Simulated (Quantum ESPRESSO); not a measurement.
# Calculated records

**ZnS (F-43m): modes at Γ and the response to a field**

Symmetry: F-43m, No. 216, cubic system. Conventional cell: a = 5.448 Å, b = 5.448 Å, c = 5.448 Å, α = 90.00°, β = 90.00°, γ = 90.00°. Zn has 4 S at 2.36 Å nearest. Nearest to S lie 4 Zn at 2.36 Å. Farther neighbours and most contacts between anions are not listed.

```
CELL_PARAMETERS angstrom
-2.72403 0.00000 2.72403
0.00000 2.72403 2.72403
-2.72403 2.72403 0.00000
ATOMIC_POSITIONS crystal
Zn 0.25000 0.25000 0.25000
S 0.00000 0.00000 0.00000
```

```
method                                                                 : DFT PBE, scalar-relativistic, plane waves, PseudoDojo norm-conserving pseudopotentials
program                                                                : Quantum ESPRESSO 7.5
settings of one run                                                    : cutoff 92 Ry, 12×12×12 k-mesh, fixed occupations, response threshold 1.00e-18, field response on, q point (0, 0, 0)
notes                                                                  : The database entry behind the starting cell differs from later determinations by our own check (about 0.1 % short). These are harmonic frequencies at zero temperature: anharmonic shifts and linewidths and thermal expansion are left out.
space group after relaxation                                           : F-43m
volume per atom                                                        : 20.2 Å³
gap on the k-mesh                                                      : 2.01 eV
highest optical zone-centre mode (no LO-TO term)                       : 259.5 cm⁻¹
highest mode moved by the LO-TO term                                   : 326.2 cm⁻¹
mean high-frequency dielectric constant                                : 5.98
largest Born charge in size (third of the trace)                       : 2.03 e
mean static dielectric constant                                        : 9.46
imaginary optical modes at the zone centre (no q mesh in this session) : none
```

At the PBE level the optical modes of ZnS (F-43m) at the zone centre (no LO-TO term) lie at 260 cm⁻¹. Along the directions run, the highest mode that the macroscopic field moves lies at 326 cm⁻¹.

Wall times in the study that this comes from, which may hold more runs than are used here (PBE, ZnS, 2 atoms), on shared hosts:

| program | run | k-mesh | cutoff | hardware | runs | wall time |
| --- | --- | --- | --- | --- | --- | --- |
| Quantum ESPRESSO's pw.x | SCF | 6×6×6 | 92 Ry | 8 MPI ranks of Arm Neoverse V2 | 1 | 2.7 s |
| Quantum ESPRESSO's pw.x | cell relaxation | 10×10×10 | 110 Ry | 8 MPI ranks of Arm Neoverse V2 | 1 | 45 s |
| Quantum ESPRESSO's pw.x | SCF | 12×12×12 | 92 Ry | 8 MPI ranks of Arm Neoverse V2 | 6 | 11 to 36 s each |
| Quantum ESPRESSO's ph.x | phonons by linear response | 12×12×12 | 92 Ry | 8 MPI ranks of Arm Neoverse V2 | 1 | 5.2 min |
| Quantum ESPRESSO's dynmat.x | zone-centre modes, IR and Raman | 12×12×12 | 92 Ry | 1 thread of Arm Neoverse V2 | 2 | 0.46 to 0.47 s each |

Each time is that of one step. Some steps read the files of earlier runs, which need not all be listed here.

[Host names and launcher messages were left out of these logs when they were recorded.]

[Logs are printed without paths, hosts, clocks, repeated set-up lines and the standing remarks that a program may print on its own settings, such as how far it seeks lower states.]

[Hosts, paths, dates, database ids (printed as entryN), source tags and the programs' standing remarks are cut or masked in the printed files.]
